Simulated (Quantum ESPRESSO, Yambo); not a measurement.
Related calculations, starting from KF (Carobbiite).

It takes space group Fm-3m (No. 225, cubic). The conventional cell has a = 5.344 Å, b = 5.344 Å, c = 5.344 Å, α = 90.00°, β = 90.00°, γ = 90.00°. Nearest to K lie 6 F at 2.67 Å. Nearest to F lie 6 K at 2.67 Å. Farther neighbours and most contacts between anions are not listed.

```xyz
2
Lattice="0.0000 2.6719 2.6719 2.6719 0.0000 2.6719 2.6719 2.6719 0.0000" Properties=species:S:1:pos:R:3 pbc="T T T"
K     0.0000    0.0000    0.0000
F     2.6719    2.6719    2.6719
```

The cell and positions come from the Crystallography Open Database and are kept as given unless a step says otherwise.

G0W0 on PBE (4×4×4 mesh, Godby-Needs plasmon pole) with the screening cutoff raised and the other setting held. Program: Yambo 5.3.0.

| run | 1000 × cutoff^(−3/2) (eV^(−3/2)) | G0W0 gap (eV) |
| --- | --- | --- |
| 121 bands, screening to 442.2 eV | 0.1075 | 9.525 |
| 121 bands, screening to 353.7 eV | 0.1503 | 9.532 |
| 121 bands, screening to 142.9 eV | 0.5854 | 9.576 |
| 121 bands, screening to 88.4 eV | 1.203 | 9.587 |

Question: Fit the values against 1000 × cutoff^(−3/2) by a straight line and predict the withheld run, 121 bands, screening to 285.7 eV (1000 × cutoff^(−3/2) = 0.2071). How good is the prediction?

Least squares: the means are x = 0.5116 and y = 9.555 eV; Σ(x − x̄)(y − ȳ) = 0.04419 and Σ(x − x̄)² = 0.7775, so the slope is 0.05683.

G0W0: 9.526 +0.0568 x eV, with an r.m.s. residual of 0.010 eV. It predicts 9.538 eV; the run gave 9.542 eV, a miss of +0.004 eV, 6 % of the range of the series. The prediction is good.

With all rows in place the slope between neighbours lies between +0.01759 and +0.1794, so the series is no line and its intercept is not to be trusted; the two rows nearest to it give 9.505 eV.

Bands and cutoff are coupled, so one setting never gives the basis limit.

Limits: not at the basis limit; coarse k mesh.

Measured cost of this study's runs, whether or not they are used above (PBE, KF, 2 atoms, cutoff 72 Ry), all on 8 MPI ranks of Arm Neoverse V1, shared host:

| program | run | k-mesh | bands | wall time |
| --- | --- | --- | --- | --- |
| Quantum ESPRESSO's pw.x | SCF | 6×6×6 | – | 2.4 s |
| Quantum ESPRESSO's pw.x | states at fixed density | 4×4×4 | 458 | 36 s |

Each time is that of one step. Some steps read the files of earlier runs, which need not all be listed here.

[Paths, hosts, dates, memory and timing lines, banners, echoed tables and standing remarks are left out of the program output.]

[Logs are printed without paths, hosts, clocks, repeated set-up lines and the standing remarks that a program may print on its own settings, such as how far it seeks lower states.]

[Runs of the session that timed out or met a known fault of the program may be left out.]

[Hosts, paths, dates, database ids (printed as entryN), source tags and the programs' standing remarks are cut or masked in the printed files.]

[This study's Quantum ESPRESSO runs used version 7.5.]
